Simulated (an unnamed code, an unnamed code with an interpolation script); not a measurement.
**Settings in Wannier-interpolated G0W0: P2Ru (Pnnm)**

Wanted: errors and cost of interpolated bands of P2Ru (Pnnm) under coarser or faulty settings.

Calculated with the unnamed code; maximally localised Wannier functions, LDA, plane waves, PAW; PAW set soft_1.

## 1. Starting point

Symmetry: Pnnm, No. 58, orthorhombic system. Conventional cell: a = 5.117 Å, b = 5.891 Å, c = 2.871 Å, α = 90.00°, β = 90.00°, γ = 90.00°. P has 1 P at 2.23 Å and 3 Ru at 2.35 to 2.37 Å nearest. Nearest to Ru lie 6 P at 2.35 to 2.37 Å. Farther neighbours are not listed.

The cell and positions come from the Crystallography Open Database and are kept as given unless a step says otherwise.

## 2. Wannier model on 8×8×12

Localised functions give a small Hamiltonian that interpolates between mesh points at no cost.

The input, input.yaml:

```yaml
crystal:
  lattice:
    - [5.1169, 0.0, 0.0]
    - [0.0, 5.8915, 0.0]
    - [0.0, 0.0, 2.8709]
  atoms:
    - { symbol: P, position: [0.1617, 0.3727, 0.0] }
    - { symbol: P, position: [0.8383, 0.6273, 0.0] }
    - { symbol: P, position: [0.6617, 0.1273, 0.5] }
    - { symbol: P, position: [0.3383, 0.8727, 0.5] }
    - { symbol: Ru, position: [0.0, 0.0, 0.0] }
    - { symbol: Ru, position: [0.5, 0.5, 0.5] }
kpoints:
  mp_grid: { grid: [4, 4, 6] }
hamiltonian:
  xc: lda
  pseudopotentials: { kind: paw, paw: { folder: soft_1 }, xc_functional: pbe }
scf:
  occupations: { method: fixed }
  n_extra_bands: 46
output:
  wannier:
    kmesh: [8, 8, 12]
    projections: [{ species: P, l: p, shell: 3 }, { species: Ru, l: d, shell: 4 }]
    minimise: true
    write_hr: true
    seedname: w
    conv_tol: 1.0e-06
    max_iter: 20000
    stability_check: false
    disentanglement:
      window: [6.63, 21.54]
      frozen_window: [6.63, 17.04]
      conv_tol: 1.0e-08
```

Started as:

```
$ dft run input.yaml --threads 8 --pin off --max-ram 18432MiB --backend cpu --events-out ev --progress --plain --runs-dir out
```

Numbers of over 12 decimals in the logs are rounded to 6 here.

Log:

```text
scf.n_extra_bands = 46 over 26 filled bands (N_el = 52.0): the run solves 72 bands
Engine: dft, x86_64-unknown-linux-gnu
Pseudopotentials: kind: paw
Pseudopotential: P, paw, valence charge 5, recommended cutoff 420 eV (normal), soft_1/P.paw
Pseudopotential: Ru, paw, valence charge 16, recommended cutoff 420 eV (normal), soft_1/Ru.paw
Functional definition: SPW92
  exchange = slater_x
  correlation = pw_c
Crystal: 6 atoms, lattice volume = 86.547 Å³
Basis set: ecut = 420 eV, 1671 PW (Γ)
Bands: 72, of which v1, the nominal top of the filled ones, is band 26 counted from 1 (25 counted from 0)
Symmetry: 8 space group operations
Space group: Pnnm (ITA 58), of the structure as read, at distance tolerance 4.4e-5 Å
k-points: 36 of 96
Non-local potential: P, projectors of the file, l = 0: 2, l = 1: 2, l = 2: 1
Non-local potential: Ru, projectors of the file, l = 0: 3, l = 1: 2, l = 2: 2, l = 3: 1
PAW form: soft (Blöchl's): semilocal exchange-correlation on the pseudo side does not see the compensation charge
PAW frozen core: P, regenerated for the run's functional, and the local potential with it (the file was generated under x = pbe(κ = 0.804, μ = 0.219515), c = pbe(β = 0.066725))
PAW frozen core: Ru, regenerated for the run's functional, and the local potential with it (the file was generated under x = pbe(κ = 0.804, μ = 0.219515), c = pbe(β = 0.066725))
PAW one-centre angular grid: P, 110 points (default); XC on 64 Gauss nodes
PAW one-centre angular grid: Ru, 590 points (default); XC on 64 Gauss nodes
Initial density: superposition of atomic densities (chi_scale 0.1, normalization cell, long waves kept (reshape's long-wave potential 0.00 eV rms))
Initial wavefunctions: pseudopotential atomic-orbital guess
Functional: x = slater, c = lda
SCF iter   1: F=—  HF=-14426.516665 eV  |F-HF|=—  |Δ(HF+E_count)|=         —  Δρ=9.57e-2  dr2=7.78e0  ethr=3.10e-3  ⟨swp⟩=4.3  Hψ=9393  notcnv=0  defer=1562
preconditioner: auto → Resta (q_TF=auto, 2.506 Å⁻¹)  ε∞=2.4  [insulator: Δε(μ)=0.533 eV  Ē_g=20.011 eV  n_scr=22 (ndim 8)  ℏωp=23.9 eV  f_vac=0.000  ε∞_Penn≈2.4]
SCF iter   2: F=—  HF=-14425.640496 eV  |F-HF|=—  |Δ(HF+E_count)|=   8.76e-1  Δρ=5.72e-2  dr2=4.74e0  ethr=3.10e-3  ⟨swp⟩=2.1  Hψ=4047  notcnv=0  defer=1532
SCF iter   3: F=—  HF=-14424.882605 eV  |F-HF|=—  |Δ(HF+E_count)|=   7.58e-1  Δρ=2.69e-2  dr2=3.52e-1  ethr=3.10e-3  ⟨swp⟩=2.1  Hψ=2793  notcnv=0  defer=1564
SCF iter   4: F=—  HF=-14424.761818 eV  |F-HF|=—  |Δ(HF+E_count)|=   1.21e-1  Δρ=2.16e-3  dr2=2.27e-3  ethr=6.77e-4  ⟨swp⟩=2.2  Hψ=2147  notcnv=0  defer=1582
SCF iter   5: F=—  HF=-14424.761933 eV  |F-HF|=—  |Δ(HF+E_count)|=   1.15e-4  Δρ=6.19e-4  dr2=2.29e-4  ethr=4.37e-6  ⟨swp⟩=2.0  Hψ=2133  notcnv=0  defer=1584
[...]
E_local      = -4244.086315  (includes V_loc(G=0)·N_el)
  E_nonlocal   = 968.246864
  E_hartree    = 1552.685280
  E_xc         = -633.011340
  E_vxc        = -682.314965  (∫ρ·V_xc dr)
  E_paw        = -8881.695894  (= ΣΔE_a)
  E_vpaw       = -613.142809  (= ΣTr[D̂ρ^β])
  E_aug_tail   = 0.001115  (compensation charges beyond the density's cutoff)
  E_ewald      = -4396.836480
  E_core_change = 1.612775  (= ΣΔE_core)
  E_smearing   = -0.000000  (= −TS)
  E_closure    = 0.000000  (closes the sum)
  Σ components = -14424.761857   (vs F -14424.761857, Δ=0.00e0)
--- Band table (eV; the first three rows and the last of 36) ---
  k-point 0: bands = [... 22 lower, 12.3692, 12.7493, 13.0479, 13.3120, 15.1508, 16.6615, 17.0353, 17.5386, ... 42 higher]
  k-point 1: bands = [... 22 lower, 12.2959, 12.3486, 12.4346, 12.9026, 14.1310, 15.0057, 16.9028, 17.3741, ... 42 higher]
  k-point 2: bands = [... 22 lower, 12.1156, 12.4877, 12.6385, 12.6858, 14.2443, 14.3427, 16.4169, 16.4413, ... 42 higher]
  k-point 35: bands = [... 22 lower, 12.0481, 12.0481, 13.2976, 13.2976, 15.1270, 15.1270, 16.2848, 16.2848, ... 42 higher]
Wannier search: line search 1 of at most 20000: gauge-dependent spread (as the search counts it) 5.3452812 Å², largest recent change 3.4e-1 Å² against conv_tol 1.0e-6 Å², 0 stops escaped
Wannier search: line search 100 of at most 20000: gauge-dependent spread (as the search counts it) 4.5551612 Å², largest recent change 6.2e-6 Å² against conv_tol 1.0e-6 Å², 0 stops escaped
Wannier search: line search 200 of at most 20000: gauge-dependent spread (as the search counts it) 4.5546440 Å², largest recent change 5.0e-6 Å² against conv_tol 1.0e-6 Å², 0 stops escaped
Wannier search: line search 300 of at most 20000: gauge-dependent spread (as the search counts it) 4.5541575 Å², largest recent change 5.3e-6 Å² against conv_tol 1.0e-6 Å², 0 stops escaped
Wannier search: line search 400 of at most 20000: gauge-dependent spread (as the search counts it) 4.5536972 Å², largest recent change 4.9e-6 Å² against conv_tol 1.0e-6 Å², 0 stops escaped
Wannier search: line search 500 of at most 20000: gauge-dependent spread (as the search counts it) 4.5532616 Å², largest recent change 4.3e-6 Å² against conv_tol 1.0e-6 Å², 0 stops escaped
Wannier search: line search 600 of at most 20000: gauge-dependent spread (as the search counts it) 4.5528466 Å², largest recent change 4.4e-6 Å² against conv_tol 1.0e-6 Å², 0 stops escaped
Wannier search: line search 700 of at most 20000: gauge-dependent spread (as the search counts it) 4.5524519 Å², largest recent change 4.2e-6 Å² against conv_tol 1.0e-6 Å², 0 stops escaped
[...]
Wannier search: line search 3400 of at most 20000: gauge-dependent spread (as the search counts it) 4.5465128 Å², largest recent change 1.4e-6 Å² against conv_tol 1.0e-6 Å², 0 stops escaped
Wannier search: line search 3500 of at most 20000: gauge-dependent spread (as the search counts it) 4.5463516 Å², largest recent change 1.2e-6 Å² against conv_tol 1.0e-6 Å², 0 stops escaped
Wannier search: line search 3600 of at most 20000: gauge-dependent spread (as the search counts it) 4.5462072 Å², largest recent change 1.9e-6 Å² against conv_tol 1.0e-6 Å², 0 stops escaped
Wannier search: line search 3700 of at most 20000: gauge-dependent spread (as the search counts it) 4.5460873 Å², largest recent change 1.8e-6 Å² against conv_tol 1.0e-6 Å², 0 stops escaped
[key lines of the parts left out:]
SCF converged after 8 iterations
Free energy (F): -14424.761857 eV
Fermi energy:    13.589269 eV
```

Run time: 85 s. Hardware: 8 threads of AMD EPYC 7B13 (Zen 3), shared host; peak memory 2.1 GiB; 7.6 min of CPU time.

In the SCF lines HF is the Harris–Foulkes energy and dr2 the Hartree energy of the density residual, in eV; the loop may stop once dr2 is under the threshold and the program's other checks hold. Hψ counts applications of the Hamiltonian.

Numbers from this step:

| Property | Result |
| --- | --- |
| gauge-invariant spread | 48.18 Å² |
| diagonal spread | 0.05291 Å² |
| off-diagonal spread | 4.493 Å² |
| total spread | 52.73 Å² |
| least projectability | 0.2580 |
| localisation steps | 3716 |
| disentanglement steps | 88 |
| r.m.s. interpolation error | 6.44e-4 eV |
| r.m.s. error near the gap | 8.29e-4 eV |

Near the gap the model misses directly solved bands by 0.8 meV r.m.s. and by 6 meV at most in the window tested. This tests the starting bands, not the corrections carried with them.

## 3. Wannier model on 4×4×6

Edit input.yaml of step 2 so:

```diff
@@ -22,3 +22,3 @@
   wannier:
-    kmesh: [8, 8, 12]
+    kmesh: [4, 4, 6]
     projections: [{ species: P, l: p, shell: 3 }, { species: Ru, l: d, shell: 4 }]
```

Log:

```text
[...]
Crystal: 6 atoms, lattice volume = 86.547 Å³
Basis set: ecut = 420 eV, 1671 PW (Γ)
Bands: 72, of which v1, the nominal top of the filled ones, is band 26 counted from 1 (25 counted from 0)
Symmetry: 8 space group operations
[...]
k-points: 36 of 96
[...]
SCF iter   1: F=—  HF=-14426.516665 eV  |F-HF|=—  |Δ(HF+E_count)|=         —  Δρ=9.57e-2  dr2=7.78e0  ethr=3.10e-3  ⟨swp⟩=4.3  Hψ=9393  notcnv=0  defer=1562
[...]
SCF iter   8: F=-14424.761857 eV  HF=-14424.761857 eV  |F-HF|=1.09e-11  |Δ(HF+E_count)|=   4.76e-9  Δρ=1.70e-6  dr2=1.33e-9  ethr=1.60e-10  ⟨swp⟩=1.0  Hψ=4574  notcnv=0
SCF 1 converged in 8 iterations: F = -14424.761857 eV  dr2 = 1.33e-9
[...]
NSCF: frozen V_eff on 40 k-points
[...]
SCF converged after 8 iterations
Free energy (F): -14424.761857 eV
[...]
Internal energy: -14424.761857 eV  (E = F + TS)
E sigma→0 (E₀):  -14424.761857 eV
Fermi energy:    13.589269 eV
[...]
--- Band table (eV; the first three rows and the last of 36) ---
  k-point 0: bands = [... 22 lower, 12.3692, 12.7493, 13.0479, 13.3120, 15.1508, 16.6615, 17.0353, 17.5386, ... 42 higher]
  k-point 1: bands = [... 22 lower, 12.2959, 12.3486, 12.4346, 12.9026, 14.1310, 15.0057, 16.9028, 17.3741, ... 42 higher]
  k-point 2: bands = [... 22 lower, 12.1156, 12.4877, 12.6385, 12.6858, 14.2443, 14.3427, 16.4169, 16.4413, ... 42 higher]
  k-point 35: bands = [... 22 lower, 12.0481, 12.0481, 13.2976, 13.2976, 15.1270, 15.1270, 16.2848, 16.2848, ... 42 higher]
[...]
```

Elapsed: 14 s, on 8 threads; peak memory 0.62 GiB.

Numbers from this step:

```
gauge-invariant spread     : 42.82 Å²
diagonal spread            : 0.04865 Å²
off-diagonal spread        : 4.663 Å²
total spread               : 47.53 Å²
least projectability       : 0.2591
localisation steps         : 3080
disentanglement steps      : 28
r.m.s. interpolation error : 0.01218 eV
r.m.s. error near the gap  : 0.01371 eV
```

Near the gap the model misses directly solved bands by 13.7 meV r.m.s. and by 110 meV at most in the window tested. This tests the starting bands, not the corrections carried with them.

Frozen up to 3.45 eV; above it the model need not follow the bands. The electronic bands at the labelled points (eV, zero at the valence-band top; v1 is the highest filled band, c1 the lowest empty one):

```csv
point,v4,v3,v2,v1,c1,c2,c3,c4
Γ,-1.22,-0.84,-0.54,-0.28,1.56,3.07,3.45,3.96
halfway,-1.01,-0.87,-0.60,-0.36,2.28,3.10,3.61,4.31
X,-1.05,-1.05,-0.52,-0.52,3.81,3.81,3.86,3.86
halfway,-1.04,-1.04,-0.46,-0.46,3.23,3.23,3.95,3.95
S,-0.50,-0.50,-0.41,-0.41,2.62,2.62,4.10,4.10
halfway,-0.99,-0.99,-0.50,-0.50,2.91,2.91,3.20,3.20
Y,-0.63,-0.63,-0.62,-0.62,2.76,2.76,3.06,3.06
halfway,-1.14,-0.83,-0.60,-0.45,2.00,3.10,3.23,3.58
Γ,-1.22,-0.84,-0.54,-0.28,1.56,3.07,3.45,3.96
halfway,-1.38,-1.32,-1.06,-0.91,0.47,0.79,3.11,3.14
Z,-1.09,-1.09,-0.91,-0.91,1.15,1.15,3.02,3.02
halfway,-1.66,-1.66,-1.11,-1.11,1.68,1.68,3.05,3.05
U,-2.08,-2.08,-1.25,-1.25,2.04,2.04,3.31,3.31
halfway,-1.59,-1.59,-0.73,-0.73,1.83,1.83,2.92,2.92
R,-1.54,-1.54,-0.29,-0.29,1.54,1.54,2.70,2.70
halfway,-1.57,-1.57,-0.53,-0.53,1.42,1.42,2.65,2.65
T,-1.95,-1.95,0.00,0.00,1.33,1.33,1.92,1.92
halfway,-1.35,-1.35,-1.05,-1.05,1.26,1.26,2.62,2.62
Z,-1.09,-1.09,-0.91,-0.91,1.15,1.15,3.02,3.02
jump to X,-1.05,-1.05,-0.52,-0.52,3.81,3.81,3.86,3.86
halfway,-1.56,-1.56,-1.24,-1.24,1.86,1.86,2.79,2.79
U,-2.08,-2.08,-1.25,-1.25,2.04,2.04,3.31,3.31
jump to Y,-0.63,-0.63,-0.62,-0.62,2.76,2.76,3.06,3.06
halfway,-1.52,-1.52,-0.26,-0.26,1.10,1.10,3.32,3.32
T,-1.95,-1.95,0.00,0.00,1.33,1.33,1.92,1.92
jump to S,-0.50,-0.50,-0.41,-0.41,2.62,2.62,4.10,4.10
```

The same for Kohn-Sham, solved directly:

```csv
point,v4,v3,v2,v1,c1,c2,c3,c4
Γ,-1.22,-0.84,-0.54,-0.28,1.56,3.07,3.45,3.95
X,-1.05,-1.05,-0.52,-0.52,3.81,3.81,3.86,3.86
S,-0.50,-0.50,-0.41,-0.41,2.62,2.62,4.10,4.10
Y,-0.63,-0.63,-0.62,-0.62,2.76,2.76,3.06,3.06
Γ,-1.22,-0.84,-0.54,-0.28,1.56,3.07,3.45,3.95
Z,-1.09,-1.09,-0.91,-0.91,1.15,1.15,3.02,3.02
U,-2.08,-2.08,-1.25,-1.25,2.04,2.04,3.31,3.31
R,-1.54,-1.54,-0.29,-0.29,1.54,1.54,2.70,2.70
T,-1.95,-1.95,0.00,0.00,1.33,1.33,1.92,1.92
Z,-1.09,-1.09,-0.91,-0.91,1.15,1.15,3.02,3.02
X,-1.05,-1.05,-0.52,-0.52,3.81,3.81,3.86,3.86
U,-2.08,-2.08,-1.25,-1.25,2.04,2.04,3.31,3.31
Y,-0.63,-0.63,-0.62,-0.62,2.76,2.76,3.06,3.06
T,-1.95,-1.95,0.00,0.00,1.33,1.33,1.92,1.92
```

## 4. A faulty Wannier input

Edit input.yaml of step 3 so:

```diff
@@ -31,4 +31,4 @@
     disentanglement:
-      window: [6.63, 21.54]
-      frozen_window: [6.63, 17.04]
+      window: [6.63, 14.04]
+      frozen_window: [6.63, 13.84]
       conv_tol: 1.0e-08
```

Log:

```text
scf.n_extra_bands = 46 over 26 filled bands (N_el = 52.0): the run solves 72 bands
Engine: dft, x86_64-unknown-linux-gnu
Pseudopotentials: kind: paw
Pseudopotential: P, paw, valence charge 5, recommended cutoff 420 eV (normal), soft_1/P.paw
Pseudopotential: Ru, paw, valence charge 16, recommended cutoff 420 eV (normal), soft_1/Ru.paw
Functional definition: SPW92
  exchange = slater_x
  correlation = pw_c
Crystal: 6 atoms, lattice volume = 86.547 Å³
Basis set: ecut = 420 eV, 1671 PW (Γ)
Bands: 72, of which v1, the nominal top of the filled ones, is band 26 counted from 1 (25 counted from 0)
Symmetry: 8 space group operations
Space group: Pnnm (ITA 58), of the structure as read, at distance tolerance 4.4e-5 Å
k-points: 36 of 96
Non-local potential: P, projectors of the file, l = 0: 2, l = 1: 2, l = 2: 1
Non-local potential: Ru, projectors of the file, l = 0: 3, l = 1: 2, l = 2: 2, l = 3: 1
PAW form: soft (Blöchl's): semilocal exchange-correlation on the pseudo side does not see the compensation charge
PAW frozen core: P, regenerated for the run's functional, and the local potential with it (the file was generated under x = pbe(κ = 0.804, μ = 0.219515), c = pbe(β = 0.066725))
PAW frozen core: Ru, regenerated for the run's functional, and the local potential with it (the file was generated under x = pbe(κ = 0.804, μ = 0.219515), c = pbe(β = 0.066725))
PAW one-centre angular grid: P, 110 points (default); XC on 64 Gauss nodes
PAW one-centre angular grid: Ru, 590 points (default); XC on 64 Gauss nodes
[...]
NSCF: frozen V_eff on 40 k-points
the Wannier pass solved 40 of the 96 points of its mesh, and has the states at the others by symmetry: states obtained by the crystal's operations at points that were solved too leave a residual of 4.72e-13 eV (read by the count's bands and the next), within 1.11e-5 eV
SCF converged after 8 iterations
Free energy (F): -14424.761857 eV
Harris-Foulkes:  -14424.761857 eV  (|F-HF|=1.09e-11)
Internal energy: -14424.761857 eV  (E = F + TS)
E sigma→0 (E₀):  -14424.761857 eV
Fermi energy:    13.589269 eV
--- Per-component energies (eV) ---
  E_band       = -257.603126
  E_kinetic    = 1208.322137
  E_local      = -4244.086315  (includes V_loc(G=0)·N_el)
  E_nonlocal   = 968.246864
  E_hartree    = 1552.685280
  E_xc         = -633.011340
  E_vxc        = -682.314965  (∫ρ·V_xc dr)
  E_paw        = -8881.695894  (= ΣΔE_a)
  E_vpaw       = -613.142809  (= ΣTr[D̂ρ^β])
  E_aug_tail   = 0.001115  (compensation charges beyond the density's cutoff)
  E_ewald      = -4396.836480
  E_core_change = 1.612775  (= ΣΔE_core)
  E_smearing   = -0.000000  (= −TS)
  E_closure    = 0.000000  (closes the sum)
  Σ components = -14424.761857   (vs F -14424.761857, Δ=0.00e0)
--- Band table (eV; the first three rows and the last of 36) ---
  k-point 0: bands = [... 22 lower, 12.3692, 12.7493, 13.0479, 13.3120, 15.1508, 16.6615, 17.0353, 17.5386, ... 42 higher]
  k-point 1: bands = [... 22 lower, 12.2959, 12.3486, 12.4346, 12.9026, 14.1310, 15.0057, 16.9028, 17.3741, ... 42 higher]
  k-point 2: bands = [... 22 lower, 12.1156, 12.4877, 12.6385, 12.6858, 14.2443, 14.3427, 16.4169, 16.4413, ... 42 higher]
  k-point 35: bands = [... 22 lower, 12.0481, 12.0481, 13.2976, 13.2976, 15.1270, 15.1270, 16.2848, 16.2848, ... 42 higher]
Error: output.wannier: at mesh point 0 (counted from 0) output.wannier.disentanglement.window holds 14 states for 22 functions, beside 0 of inner shells that are left out. Raise the window's top, and output.wannier.disentanglement.top_band where it is typed. No Wannier file is written
```

Run time: 4.4 s. Hardware: 8 threads; peak memory 0.62 GiB.

The self-consistent loop converged; the step after it was not made. The program's words: output.wannier: at mesh point 0 (counted from 0) output.wannier.disentanglement.window holds 14 states for 22 functions, beside 0 of inner shells that are left out. Raise the window's top, and output.wannier.disentanglement.top_band where it is typed. No Wannier file is written

The fault put into this input: an outer window with too few states.

## 5. G0W0: 4×4×6 mesh, 361 empty bands, screening to 150 eV, PAW set soft_1 files

G0W0 replaces the xc potential by the self-energy, built once from these orbitals. Only a window of levels is corrected, while the sums run over the empty bands that the input names.

This step: G0W0 on LDA, plane waves, PAW; PAW set soft_1.

input.yaml, the sections that differ from step 4:

```yaml
scf:
  occupations: { method: fixed }
gw:
  n_empty_bands: 361
  ecut_chi: 150.0
  qp_bands: [v14, c6]
  screening: { model: contour_deformation }
# crystal, kpoints, hamiltonian: as in step 4
# output: removed
```

Log:

```text
[...]
Crystal: 6 atoms, lattice volume = 86.547 Å³
Basis set: ecut = 420 eV, 1671 PW (Γ)
Bands: 32, of which v1, the nominal top of the filled ones, is band 26 counted from 1 (25 counted from 0)
Symmetry: 8 space group operations
[...]
k-points: 36 of 96
[...]
0    20     11.2560   -23.0014     2.3720   -20.8308  0.7163    11.4568    11.4574  root
[...]
35    29     16.2848   -12.5308    -4.5117   -17.4527  0.7625    16.6971    16.6949  root
    35    30     16.2848   -12.5308    -4.5117   -17.4527  0.7625    16.6971    16.6949  root
    35    31     18.3747   -13.2309    -5.2799   -18.9452  0.7468    18.8108    18.8092  root
    35    32     18.3747   -13.2309    -5.2799   -18.9452  0.7468    18.8108    18.8092  root
[key lines of the parts left out:]
SCF converged after 8 iterations
Free energy (F): -14424.761857 eV
Fermi energy:    13.589276 eV
```

Wall time 16 min (8 threads); peak memory 2.3 GiB; 1.9 h of CPU time.

The G0W0 gap on the mesh is 0.884 eV.

(Part 1 of 2 ends here.)

[Paths, hosts, dates, memory and timing lines, banners, echoed tables and standing remarks are left out of the program output.]

[Logs are printed without paths, hosts, clocks, repeated set-up lines and the standing remarks that a program may print on its own settings, such as how far it seeks lower states.]

[Runs of the session that timed out or met a known fault of the program may be left out.]

[Hosts, paths, dates, database ids (printed as entryN), source tags and the programs' standing remarks are cut or masked in the printed files.]
